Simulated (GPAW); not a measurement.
# Cost against accuracy in the optics of NbC (Niobocarbide), part 2 of 2

Settings are changed, step by step, from a base run on NbC (Niobocarbide).

GPAW 26.7.0; DFT, PBE, plane-wave PAW (GPAW data sets), scalar-relativistic, RPA, optical limit.

So far. Step 5 (Fewer bands): The conductivity's main peak above 1 eV stays at 7.68 eV, at about the same cost with the bands' step included (this step alone took 13 s, against 19 s). Step 6 (Tetrahedron sum): The conductivity's main peak above 1 eV stays at 7.68 eV, at about the same cost with the bands' step included (this step alone took 24 s, against 19 s).

## 8. Broadening, 0.3 eV

The broadening is typed; it stands in for lifetimes and for the finite mesh, and it sets peak heights.

The input, df.py:

```python
from gpaw.response.df import DielectricFunction

df = DielectricFunction('full.gpw', frequencies={'type': 'nonlinear', 'domega0': 0.03, 'omega2': 8},
                        ecut=50,
                        eta=0.3,
                        nbands=23,
                        rate=0.1,
                        txt='df.txt')
for direction in ['x']:
    df.get_dielectric_function(xc='RPA', direction=direction, filename=f'df_{direction}.csv')
```

Started as:

```console
OMP_NUM_THREADS=1 python df.py
```

Numbers of over 12 decimals in the logs are rounded to 6 here.

Output:

```text
Using integrator: PointIntegrator
NonLinearFrequencyDescriptor(from 0.000 to 89.005 eV, 530 points)
Nonperiodic BCs:  [False False False]
Using integrator: PointIntegrator
NonLinearFrequencyDescriptor(from 0.000 to 89.005 eV, 530 points)
Nonperiodic BCs:  [False False False]
Using integrator: PointIntegrator

Calculating chi0 body with:
    Ground state adapter containing:
    Number of spins: 1
    Number of kpoints: 13824
    Number of irreducible kpoints: 413
    Number of completely occupied states: 8
    Number of partially occupied states: 13

[...]
Integral kind: spectral function wings

Calculating drude chi0 with:
    Number of frequency points:530
    Plasma frequency decay rate: 0.1 eV

    Ground state adapter containing:
    Number of spins: 1
    Number of kpoints: 13824
    Number of irreducible kpoints: 413
    Number of completely occupied states: 8
    Number of partially occupied states: 13

Symmetries of q_c:
    Direct symmetries (Uq -> q): 48
    Indirect symmetries (TUq -> q): 0
In total 48 allowed symmetries.

413 groups of equivalent kpoints. 97.012442% reduction.

Integral kind: intraband
Plasma frequency:
[[6.63-0.j 0.  +0.j 0.  +0.j]
 [0.  +0.j 6.63-0.j 0.  +0.j]
 [0.  +0.j 0.  +0.j 6.63-0.j]]
```

Elapsed: 19 s, on 1 thread of Arm Neoverse V2, shared host; peak memory 0.24 GiB.

Numbers from this step:

* main peak of the optical conductivity above 1 eV, first axis: 7.675 eV

The Im ε has structure finer than the step of the table below, so its rows give means over 1 eV, whole bins alone (the curve runs from 0.305 to 19.9 eV). Peaks (eV: height): base run 3.6: 16.1, 4.4: 15.2, 7.7: 12.6; broadening, 0.3 eV 3.7: 13.4.

The runs together. Im ε against photon energy; means over each step:

```csv
photon energy (eV),base run,"broadening, 0.3 eV"
1,26.2,24.2
2,9.33,9.11
3,10.5,10.3
4,14.5,13.2
5,11.8,11.4
6,10.5,9.98
7,7.65,7.99
8,7.71,7.05
9,4.19,4.48
10,4.47,4.35
11,3.72,3.80
12,3.25,3.16
13,2.18,2.27
14,1.94,1.94
15,1.34,1.41
16,0.947,1.06
17,1.05,1.13
18,1.55,1.44
19,1.19,1.19
```

The conductivity's main peak above 1 eV stays at 7.68 eV, at about the same cost with the bands' step included (this step alone took 19 s, against 19 s).

## 9. Carrier damping, 0.01 eV

The Drude term's damping is changed.

df.py: that of step 8 with these lines changed.

```diff
@@ -4,5 +4,5 @@
                         ecut=50,
-                        eta=0.3,
+                        eta=0.1,
                         nbands=23,
-                        rate=0.1,
+                        rate=0.01,
                         txt='df.txt')
```

Started as:

```console
OMP_NUM_THREADS=1 python df.py
```

Output:

```text
Using integrator: PointIntegrator
NonLinearFrequencyDescriptor(from 0.000 to 89.005 eV, 530 points)
Nonperiodic BCs:  [False False False]
Using integrator: PointIntegrator
NonLinearFrequencyDescriptor(from 0.000 to 89.005 eV, 530 points)
Nonperiodic BCs:  [False False False]
Using integrator: PointIntegrator

Calculating chi0 body with:
    Ground state adapter containing:
    Number of spins: 1
    Number of kpoints: 13824
    Number of irreducible kpoints: 413
    Number of completely occupied states: 8
    Number of partially occupied states: 13

[...]
Integral kind: spectral function wings

Calculating drude chi0 with:
    Number of frequency points:530
    Plasma frequency decay rate: 0.01 eV

    Ground state adapter containing:
    Number of spins: 1
    Number of kpoints: 13824
    Number of irreducible kpoints: 413
    Number of completely occupied states: 8
    Number of partially occupied states: 13

Symmetries of q_c:
    Direct symmetries (Uq -> q): 48
    Indirect symmetries (TUq -> q): 0
In total 48 allowed symmetries.

413 groups of equivalent kpoints. 97.012442% reduction.

Integral kind: intraband
Plasma frequency:
[[6.63-0.j 0.  +0.j 0.  +0.j]
 [0.  +0.j 6.63-0.j 0.  +0.j]
 [0.  +0.j 0.  +0.j 6.63-0.j]]
```

Wall time 19 s (1 thread); peak memory 0.24 GiB.

Read-outs, printed or worked out from the files:

```
main peak of the optical conductivity above 1 eV, first axis : 7.682 eV
```

The Im ε has structure finer than the step of the table below, so its rows give means over 0.5 eV, whole bins alone (the curve runs from 0.305 to 19.9 eV). Peaks (eV: height): base run 3.55: 16.1, 4.42: 15.2, 7.67: 12.6; carrier damping, 0.01 eV 3.55: 16.0, 4.42: 15.1, 7.67: 12.6.

The runs together. Im ε against photon energy; means over each step:

```csv
photon energy (eV),base run,"carrier damping, 0.01 eV"
1.0,19.5,10.7
1.5,10.1,7.62
2.0,9.57,8.56
2.5,8.75,8.23
3.0,9.77,9.47
3.5,14.8,14.6
4.0,13.9,13.7
4.5,14.1,14.0
5.0,11.8,11.8
5.5,10.3,10.2
6.0,10.9,10.8
6.5,9.33,9.30
7.0,7.38,7.36
7.5,9.40,9.38
8.0,7.18,7.16
8.5,4.72,4.71
9.0,4.15,4.14
9.5,4.03,4.02
10.0,4.55,4.54
10.5,4.40,4.39
11.0,3.48,3.48
11.5,4.17,4.16
12.0,3.11,3.11
12.5,2.28,2.27
13.0,2.21,2.20
13.5,2.14,2.14
14.0,1.94,1.94
14.5,1.63,1.63
15.0,1.30,1.30
15.5,1.12,1.12
16.0,0.914,0.912
16.5,0.936,0.934
17.0,1.03,1.03
17.5,1.31,1.31
18.0,1.67,1.67
18.5,1.38,1.38
19.0,1.17,1.17
19.5,1.04,1.04
```

The conductivity's main peak above 1 eV stays at 7.68 eV, at about the same cost with the bands' step included (this step alone took 19 s, against 19 s).

## 10. The ladder

Missteps, static runs and runs along another axis are left out of this table.

Times include the step that made the bands; memory is that of the last step alone.

Times are for 1 thread of Arm Neoverse V2, shared host. Results by setting:

```csv
no.,run,"main peak of the optical conductivity above 1 eV, first axis (eV)",time,memory (GiB)
1,"dielectric function, RPA",7.682,79 s,0.24
2,fewer bands,7.682,73 s,0.24
3,tetrahedron sum,7.679,85 s,0.26
4,"broadening, 0.3 eV",7.675,80 s,0.24
5,"carrier damping, 0.01 eV",7.682,79 s,0.24
```

## 11. Summary of results

| Property | Result |
| --- | --- |
| main peak of the optical conductivity above 1 eV, first axis | 7.68 eV |

In words: The conductivity's main peak above 1 eV changes by under 1 % in “broadening, 0.3 eV”, “tetrahedron sum”, “fewer bands” and “carrier damping, 0.01 eV”. The carriers' damping of 0.1 eV is typed, not computed; it shapes the response at the lowest energies. The sum runs over mesh points, so small or evenly spaced maxima can still be ripples of the mesh. In this version of GPAW the matrix elements of the optical limit are incomplete, which can lower ε − 1 by up to a tenth where first-row anions or d states rule, and shift it by more in d metals. GPAW's carrier term has the form −ωp²/(ω + i·rate)², which damps like twice the rate and fails at low energy, so the curves leave the lowest energies out.

[Machine, clock and banner lines and Python warnings are left out of the logs.]

[Logs are printed without paths, hosts, clocks, repeated set-up lines and the standing remarks that a program may print on its own settings, such as how far it seeks lower states.]

[Hosts, paths, dates, database ids (printed as entryN), source tags and the programs' standing remarks are cut or masked in the printed files.]
